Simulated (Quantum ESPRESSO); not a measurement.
**Strain and the band edges of LiCl**

Wanted: volume and shear deformation potentials of LiCl, with elastic constants from the same runs. The cell was relaxed beforehand at this level; its volume lies 11.0 % under that of the starting entry.

Program: Quantum ESPRESSO 7.5. Level of theory: DFT LDA, scalar-relativistic, plane waves, PseudoDojo stringent norm-conserving pseudopotentials. Results are calculated unless marked as measured.

## (1) The structure

Symmetry: P6_3mc, No. 186, hexagonal system. The conventional cell has a = 3.800 Å, b = 3.800 Å, c = 6.038 Å, α = 90.00°, β = 90.00°, γ = 120.00°. Nearest to Li lie 4 Cl at 2.31 Å. Nearest to Cl lie 4 Li at 2.31 Å. Farther neighbours and most contacts between anions are not listed.

## (2) Ground state

The self-consistent density of the unstrained cell, on which its band runs build.

File scf.in:

```
 &control
    calculation='scf',
    prefix='x',
    outdir='./tmp',
    pseudo_dir='./pseudo',
    tprnfor=.true.,
    tstress=.true.,
 /
 &system
    ibrav=0,
    nat=4,
    ntyp=2,
    ecutwfc=96.0,
    occupations='fixed',
    nbnd=12,
 /
 &electrons
    conv_thr=1.0d-12,
    mixing_beta=0.7,
    electron_maxstep=100,
 /
ATOMIC_SPECIES
 Li      6.9400  Li.upf
 Cl     35.4500  Cl.upf
CELL_PARAMETERS angstrom
     3.799858881    0.000000000    0.000000000
    -1.899929441    3.290774322    0.000000000
     0.000000000    0.000000000    6.038274838
ATOMIC_POSITIONS crystal
 Li     0.666666667   0.333333333   0.878940362
 Li     0.333333333   0.666666667   0.378940362
 Cl     0.666666667   0.333333333   0.496060638
 Cl     0.333333333   0.666666667   0.996060638
K_POINTS automatic
 6 6 4 0 0 0
```

On the command line:

```
> OMP_NUM_THREADS=1 mpirun -n 4 pw.x -nk 4 -in scf.in > scf.out
```

Output:

```text
Program PWSCF v.7.5

     This program is part of the open-source Quantum ESPRESSO suite
     for quantum simulation of materials; please cite
         "P. Giannozzi et al., J. Phys.:Condens. Matter 21 395502 (2009);
         "P. Giannozzi et al., J. Phys.:Condens. Matter 29 465901 (2017);
         "P. Giannozzi et al., J. Chem. Phys. 152 154105 (2020);
     in publications or presentations arising from this work. More details at

     Message from routine setup:
[...]
Total force =     0.000019     Total SCF correction =     0.000000

     Computing stress (Cartesian axis) and pressure

          total   stress  (Ry/bohr**3)                   (kbar)     P=       -0.16
  -0.00000100  -0.00000000   0.00000000           -0.15       -0.00        0.00
  -0.00000000  -0.00000100   0.00000000           -0.00       -0.15        0.00
   0.00000000   0.00000000  -0.00000133            0.00        0.00       -0.20

     Writing all to output data dir ./tmp/x.save/ :
     XML data file, charge density, pseudopotentials, collected wavefunctions

   JOB DONE.
[key lines of the parts left out:]
!    total energy              =     -95.00108457 Ry
convergence has been achieved in  10 iterations
```

Elapsed: 22 s, on 4 MPI ranks of Arm Neoverse N1, shared host; peak memory 0.11 GiB.

Numbers from this step:

```
free energy                  : -1292.5556 eV
energy per atom              : -323.1389 eV
volume per atom              : 18.88 Å³
pressure                     : -0.01667 GPa
gap on the ground-state mesh : 5.857 eV
```

At this level the gap is 5.86 eV on the k-mesh of the self-consistent run, which can miss the band edges.

## (3) Curvature at the band edges

Central differences along 13 directions give the curvature at each extremum. Two step lengths are used, which the caption names.

File bands.in:

```
 &control
  verbosity = 'high'
    calculation='bands',
    prefix='x',
    outdir='./tmp',
    pseudo_dir='./pseudo',
 /
 &system
  nbnd = 20
    ibrav=0,
    nat=4,
    ntyp=2,
    ecutwfc=96.0,
    occupations='fixed',
 /
 &electrons
  diago_full_acc = .true.
  diago_thr_init = 1.0d-9
    conv_thr=1.0d-12,
    mixing_beta=0.7,
    electron_maxstep=100,
 /
ATOMIC_SPECIES
 Li      6.9400  Li.upf
 Cl     35.4500  Cl.upf
CELL_PARAMETERS angstrom
     3.799858881    0.000000000    0.000000000
    -1.899929441    3.290774322    0.000000000
     0.000000000    0.000000000    6.038274838
ATOMIC_POSITIONS crystal
 Li     0.666666667   0.333333333   0.878940362
 Li     0.333333333   0.666666667   0.378940362
 Cl     0.666666667   0.333333333   0.496060638
 Cl     0.333333333   0.666666667   0.996060638
K_POINTS crystal
 106
   0.000000000  0.000000000  0.000000000 1
   0.004838131 -0.002419065  0.000000000 1
   0.000000000  0.004189944  0.000000000 1
   0.000000000  0.000000000  0.007688170 1
   0.003421075  0.001252200  0.000000000 1
   0.003421075 -0.004673275  0.000000000 1
   0.003421075 -0.001710537  0.005436357 1
   0.003421075 -0.001710537 -0.005436357 1
      [... 98 more points cut here ...]
```

On the command line:

```
> OMP_NUM_THREADS=1 mpirun -n 4 pw.x -nk 4 -in bands.in > bands.out
```

Output:

```text
[banner, memory and clock lines left out]
Program PWSCF v.7.5

     Atomic positions and unit cell read from directory:
     ./tmp/x.save/

     Message from routine setup:
     using ibrav=0 with symmetry is DISCOURAGED, use correct ibrav instead

     G-vector sticks info

     bravais-lattice index     =            0
     lattice parameter (alat)  =       7.1807  a.u.
     unit-cell volume          =     509.5362 (a.u.)^3
     number of atoms/cell      =            4
     number of atomic types    =            2
     number of electrons       =        20.00
[...]
10.8184  11.3328  12.7081  12.7092

          k = 0.0000 0.0048 0.0000 (  8107 PWs)   bands (ev):

[...]
10.8184  11.3328  12.7081  12.7092

          k = 0.0000 0.0000 0.0048 (  8105 PWs)   bands (ev):

[...]
10.8177  11.3322  12.7104  12.7104

     [... levels at further points cut ...]
          k = 0.0105-0.0105-0.0105 (  8114 PWs)   bands (ev):

   -41.5699 -41.5668 -12.7904 -12.3783  -2.3398  -0.3662  -0.3645   0.0403
     0.0435   0.1620   6.0292   8.2491   9.7708   9.7753  10.4210  10.8093
    10.8201  11.3312  12.6974  12.7079

     XML data file, pseudopotentials, collected wavefunctions
```

Wall time 74 s (4 MPI ranks); peak memory 0.08 GiB; 4.9 min of CPU time.

This step gave:

| Quantity | Value |
| --- | --- |
| gap | 5.857 eV |
| least direct gap at the extrema | 5.857 eV |

Principal masses from central differences at 0.008 and 0.03 1/Å; none where several bands meet, where no mass tensor could be fitted or where the gap at the point is too small for a parabola; 0.04 and 0.08 1/Å away from Γ, extrapolated to zero step, since the plane-wave count jumps with k. Band extrema:

```
      band  point  k1  k2  k3  valleys in the zone  degeneracy  E - E_VBM (eV)  direct gap there (eV)  m1 (m_e)  m2 (m_e)  m3 (m_e)  DOS mass of one valley (m_e)  conductivity mass (m_e)  non-parabolicity (1/eV)
conduction      Γ   0   0   0                    1           1           5.857                  5.857     0.505     0.511     0.511                         0.509                    0.509                        -
   valence      Γ   0   0   0                    1           1               0                  5.857     0.504       3.7       3.7                           1.9                     1.19                        -
```

The refined gap is 5.857 eV, within a few meV of the value on the ground-state mesh.

## (4) Ground state of the strained cell: uniform, +1 %

Uniform scaling of the cell gives the volume potentials and the stiffness against it.

The cell differs from the one that the last finished run ended in (a 3.800 → 3.838 Å, b 3.800 → 3.838 Å, c 6.038 → 6.099 Å).

File relax.in:

```
 &control
    calculation='relax',
    prefix='x',
    outdir='./tmp',
    pseudo_dir='./pseudo',
    tprnfor=.true.,
    tstress=.true.,
    forc_conv_thr=1.5d-04,
    etot_conv_thr=1.0d-06,
    nstep=40,
 /
 &system
    ibrav=0,
    nat=4,
    ntyp=2,
    ecutwfc=96.0,
    occupations='fixed',
    nbnd=12,
 /
 &electrons
    conv_thr=1.0d-10,
    mixing_beta=0.7,
    electron_maxstep=100,
 /
 &ions
 /
ATOMIC_SPECIES
 Li      6.9400  Li.upf
 Cl     35.4500  Cl.upf
CELL_PARAMETERS angstrom
     3.837857470    0.000000000    0.000000000
    -1.918928735    3.323682065    0.000000000
     0.000000000    0.000000000    6.098657586
ATOMIC_POSITIONS crystal
 Li     0.666666667   0.333333333   0.878940362
 Li     0.333333333   0.666666667   0.378940362
 Cl     0.666666667   0.333333333   0.496060638
 Cl     0.333333333   0.666666667   0.996060638
K_POINTS automatic
 6 6 4 0 0 0
```

On the command line:

```
> OMP_NUM_THREADS=1 mpirun -n 4 pw.x -nk 4 -in relax.in > relax.out
```

Output:

```text
[banner, memory and clock lines left out]
Program PWSCF v.7.5

     Message from routine setup:
     using ibrav=0 with symmetry is DISCOURAGED, use correct ibrav instead

     G-vector sticks info

     bravais-lattice index     =            0
     lattice parameter (alat)  =       7.2525  a.u.
     unit-cell volume          =     524.9757 (a.u.)^3
     number of atoms/cell      =            4
     number of atomic types    =            2
     number of electrons       =        20.00
[...]
(criteria: energy <  1.0E-06 Ry, force <  1.5E-04 Ry/Bohr)

     End of BFGS Geometry Optimization

     Final energy             =     -95.0006266258 Ry
Begin final coordinates

ATOMIC_POSITIONS (crystal)
Li               0.6666666670        0.3333333330        0.8789403620
Li               0.3333333330        0.6666666670        0.3789403620
Cl               0.6666666670        0.3333333330        0.4960606380
Cl               0.3333333330        0.6666666670        0.9960606380
End final coordinates

     XML data file, charge density, pseudopotentials, collected wavefunctions
[key lines of the parts left out:]
!    total energy              =     -95.00062663 Ry
convergence has been achieved in  10 iterations
```

Wall time 23 s (4 MPI ranks); peak memory 0.21 GiB.

Hardly anything moved in the relaxation; the energy changed by under 0.2 meV an atom.

## (5) Strained cell: uniform, +1 %

The levels at the band extrema in this cell.

File bands.in:

```
 &control
  verbosity = 'high'
    calculation='bands',
    prefix='x',
    outdir='./tmp',
    pseudo_dir='./pseudo',
 /
 &system
  nbnd = 17
    ibrav=0,
    nat=4,
    ntyp=2,
    ecutwfc=96.0,
    occupations='fixed',
 /
 &electrons
  diago_full_acc = .true.
  diago_thr_init = 1.0d-9
    conv_thr=1.0d-10,
    mixing_beta=0.7,
    electron_maxstep=100,
 /
 ATOMIC_SPECIES
 Li      6.9400  Li.upf
 Cl     35.4500  Cl.upf
CELL_PARAMETERS angstrom
     3.837857470    0.000000000    0.000000000
    -1.918928735    3.323682065    0.000000000
     0.000000000    0.000000000    6.098657586
ATOMIC_POSITIONS crystal
 Li     0.666666667   0.333333333   0.878940362
 Li     0.333333333   0.666666667   0.378940362
 Cl     0.666666667   0.333333333   0.496060638
 Cl     0.333333333   0.666666667   0.996060638
K_POINTS crystal
 2
   0.000000000  0.000000000  0.000000000 1
   0.000000000  0.000000000  0.000000000 1
```

On the command line:

```
> OMP_NUM_THREADS=1 mpirun -n 4 pw.x -nk 4 -in bands.in > bands.out
```

Output:

```text
[banner, memory and clock lines left out]
Program PWSCF v.7.5

     Atomic positions and unit cell read from directory:
     ./tmp/x.save/

     Message from routine setup:
     using ibrav=0 with symmetry is DISCOURAGED, use correct ibrav instead

     Message from routine divide_et_impera:
     suboptimal parallelization: some nodes have no k-points

     G-vector sticks info

     bravais-lattice index     =            0
     lattice parameter (alat)  =       7.2525  a.u.
     unit-cell volume          =     524.9757 (a.u.)^3
     number of atoms/cell      =            4
[...]
Davidson diagonalization with overlap

     Computing kpt #:     1  of     1 on this pool

     ethr =  1.00E-09,  avg # of iterations = 33.0

     End of band structure calculation

          k = 0.0000 0.0000 0.0000 (  8387 PWs)   bands (ev):

   -41.8404 -41.8378 -12.9333 -12.5488  -2.4524  -0.5593  -0.5593  -0.1715
    -0.1715  -0.0555   5.6955   7.9394   9.5319   9.5319  10.1667  10.5479
    10.5479

          k = 0.0000 0.0000 0.0000 (  8387 PWs)   bands (ev):

   -41.8404 -41.8378 -12.9333 -12.5488  -2.4524  -0.5593  -0.5593  -0.1715
    -0.1715  -0.0555   5.6955   7.9394   9.5319   9.5319  10.1667  10.5479
    10.5479

     XML data file, pseudopotentials, collected wavefunctions
```

Elapsed: 3.4 s, on 4 MPI ranks; peak memory 0.21 GiB; 13 s of CPU time.

From the highest filled level of the list; bands 1 to 10 are filled. Levels at the listed points:

| k1 | k2 | k3 | band 8 (eV) | band 9 (eV) | band 10 (eV) | band 11 (eV) | band 12 (eV) | band 13 (eV) |
| --- | --- | --- | --- | --- | --- | --- | --- | --- |
| 0 | 0 | 0 | -0.116 | -0.116 | 0 | 5.751 | 7.995 | 9.588 |
| 0 | 0 | 0 | -0.116 | -0.116 | 0 | 5.751 | 7.995 | 9.588 |

## (6) Ground state of the strained cell: uniform, -1 %

The same strain reversed: the difference of the two runs gives the linear term.

The cell differs from the one that the last finished run ended in (a 3.838 → 3.762 Å, b 3.838 → 3.762 Å, c 6.099 → 5.978 Å).

Edit relax.in of step 4 so:

```diff
@@ -30,5 +30,5 @@
 CELL_PARAMETERS angstrom
-     3.837857470    0.000000000    0.000000000
-    -1.918928735    3.323682065    0.000000000
-     0.000000000    0.000000000    6.098657586
+     3.761860292    0.000000000    0.000000000
+    -1.880930146    3.257866579    0.000000000
+     0.000000000    0.000000000    5.977892090
 ATOMIC_POSITIONS crystal
```

On the command line:

```
> OMP_NUM_THREADS=1 mpirun -n 4 pw.x -nk 4 -in relax.in > relax.out
```

Output:

```text
[banner, memory and clock lines left out]
Program PWSCF v.7.5

     Message from routine setup:
     using ibrav=0 with symmetry is DISCOURAGED, use correct ibrav instead

     G-vector sticks info

     bravais-lattice index     =            0
     lattice parameter (alat)  =       7.1089  a.u.
     unit-cell volume          =     494.4025 (a.u.)^3
     number of atoms/cell      =            4
     number of atomic types    =            2
     number of electrons       =        20.00
[...]
(criteria: energy <  1.0E-06 Ry, force <  1.5E-04 Ry/Bohr)

     End of BFGS Geometry Optimization

     Final energy             =     -95.0006023811 Ry
Begin final coordinates

ATOMIC_POSITIONS (crystal)
Li               0.6666666670        0.3333333330        0.8789403620
Li               0.3333333330        0.6666666670        0.3789403620
Cl               0.6666666670        0.3333333330        0.4960606380
Cl               0.3333333330        0.6666666670        0.9960606380
End final coordinates

     XML data file, charge density, pseudopotentials, collected wavefunctions
[key lines of the parts left out:]
!    total energy              =     -95.00060238 Ry
convergence has been achieved in   9 iterations
```

It took 20 s on 4 MPI ranks; peak memory 0.21 GiB.

No atom moved by 0.005 Å in the relaxation.

## (7) Strained cell: uniform, -1 %

Edit bands.in of step 5 so:

```diff
@@ -26,5 +26,5 @@
 CELL_PARAMETERS angstrom
-     3.837857470    0.000000000    0.000000000
-    -1.918928735    3.323682065    0.000000000
-     0.000000000    0.000000000    6.098657586
+     3.761860292    0.000000000    0.000000000
+    -1.880930146    3.257866579    0.000000000
+     0.000000000    0.000000000    5.977892090
 ATOMIC_POSITIONS crystal
```

On the command line:

```
> OMP_NUM_THREADS=1 mpirun -n 4 pw.x -nk 4 -in bands.in > bands.out
```

Output:

```text
[banner, memory and clock lines left out]
Program PWSCF v.7.5

     Atomic positions and unit cell read from directory:
     ./tmp/x.save/

     Message from routine setup:
     using ibrav=0 with symmetry is DISCOURAGED, use correct ibrav instead

     Message from routine divide_et_impera:
     suboptimal parallelization: some nodes have no k-points

     G-vector sticks info

     bravais-lattice index     =            0
     lattice parameter (alat)  =       7.1089  a.u.
     unit-cell volume          =     494.4025 (a.u.)^3
     number of atoms/cell      =            4
[...]
Davidson diagonalization with overlap

     Computing kpt #:     1  of     1 on this pool

     ethr =  1.00E-09,  avg # of iterations = 31.0

     End of band structure calculation

          k = 0.0000 0.0000 0.0000 (  7823 PWs)   bands (ev):

   -41.2929 -41.2893 -12.6426 -12.1994  -2.2265  -0.1580  -0.1580   0.2708
     0.2708   0.3964   6.3651   8.5642  10.0201  10.0201  10.6789  11.0969
    11.0969

          k = 0.0000 0.0000 0.0000 (  7823 PWs)   bands (ev):

   -41.2929 -41.2893 -12.6426 -12.1994  -2.2265  -0.1580  -0.1580   0.2708
     0.2708   0.3964   6.3651   8.5642  10.0201  10.0201  10.6789  11.0969
    11.0969

     XML data file, pseudopotentials, collected wavefunctions
```

The job ended after 3.3 s (4 MPI ranks; peak memory 0.21 GiB).

From the highest filled level of the list; bands 1 to 10 are filled. Levels at the listed points:

| k1 | k2 | k3 | band 8 (eV) | band 9 (eV) | band 10 (eV) | band 11 (eV) | band 12 (eV) | band 13 (eV) |
| --- | --- | --- | --- | --- | --- | --- | --- | --- |
| 0 | 0 | 0 | -0.1256 | -0.1256 | 0 | 5.969 | 8.168 | 9.624 |
| 0 | 0 | 0 | -0.1256 | -0.1256 | 0 | 5.969 | 8.168 | 9.624 |

## (8) Ground state of the strained cell: along x, +1 %

A stretch along x gives the potentials and stresses for that axis.

The cell differs from the one that the last finished run ended in (a 3.762 → 3.838 Å, b 3.762 → 3.809 Å, c 5.978 → 6.038 Å, γ 120.0 → 120.2°).

Edit relax.in of step 6 so:

```diff
@@ -30,5 +30,5 @@
 CELL_PARAMETERS angstrom
-     3.761860292    0.000000000    0.000000000
-    -1.880930146    3.257866579    0.000000000
-     0.000000000    0.000000000    5.977892090
+     3.837857470    0.000000000    0.000000000
+    -1.918928735    3.290774322    0.000000000
+     0.000000000    0.000000000    6.038274838
 ATOMIC_POSITIONS crystal
```

On the command line:

```
> OMP_NUM_THREADS=1 mpirun -n 4 pw.x -nk 4 -in relax.in > relax.out
```

Output:

```text
[banner, memory and clock lines left out]
Program PWSCF v.7.5

     Message from routine setup:
     using ibrav=0 with symmetry is DISCOURAGED, use correct ibrav instead

     G-vector sticks info

     bravais-lattice index     =            0
     lattice parameter (alat)  =       7.2525  a.u.
     unit-cell volume          =     514.6316 (a.u.)^3
     number of atoms/cell      =            4
     number of atomic types    =            2
     number of electrons       =        20.00
[...]
bfgs converged in   7 scf cycles and   6 bfgs steps
     (criteria: energy <  1.0E-06 Ry, force <  1.5E-04 Ry/Bohr)

     End of BFGS Geometry Optimization

     Final energy             =     -95.0010133487 Ry

     File ./tmp/x.bfgs deleted, as requested
Begin final coordinates

ATOMIC_POSITIONS (crystal)
[...]
Cl               0.6675162804        0.3350325599        0.4955087554
Cl               0.3324837196        0.6649674401        0.9955087554
End final coordinates

     XML data file, charge density, pseudopotentials, collected wavefunctions
[key lines of the parts left out:]
!    total energy              =     -95.00101335 Ry
convergence has been achieved in   3 iterations
```

The job ended after 2.6 min (4 MPI ranks; peak memory 0.21 GiB).

Step by step:

| step | energy less that of the first step (eV) | largest force (eV/Å) |
| --- | --- | --- |
| 1 | 0.0000 | 0.0334 |
| 2 | -0.0001 | 0.0299 |
| 3 | -0.0002 | 0.0261 |
| 4 | -0.0002 | 0.0204 |
| 5 | -0.0003 | 0.0118 |
| 6 | -0.0004 | 0.0018 |
| 7 | -0.0004 | 0.0017 |

First to last step the energy falls by 0.000 eV; the largest move, 0.007 Å, is that of Cl4 and 1 other atom alike.

(Continued in part 2 of 2.)

[Launcher and loader lines and one remark on files are left out of these logs.]

[Logs are printed without paths, hosts, clocks, repeated set-up lines and the standing remarks that a program may print on its own settings, such as how far it seeks lower states.]

[Hosts, paths, dates, database ids (printed as entryN), source tags and the programs' standing remarks are cut or masked in the printed files.]
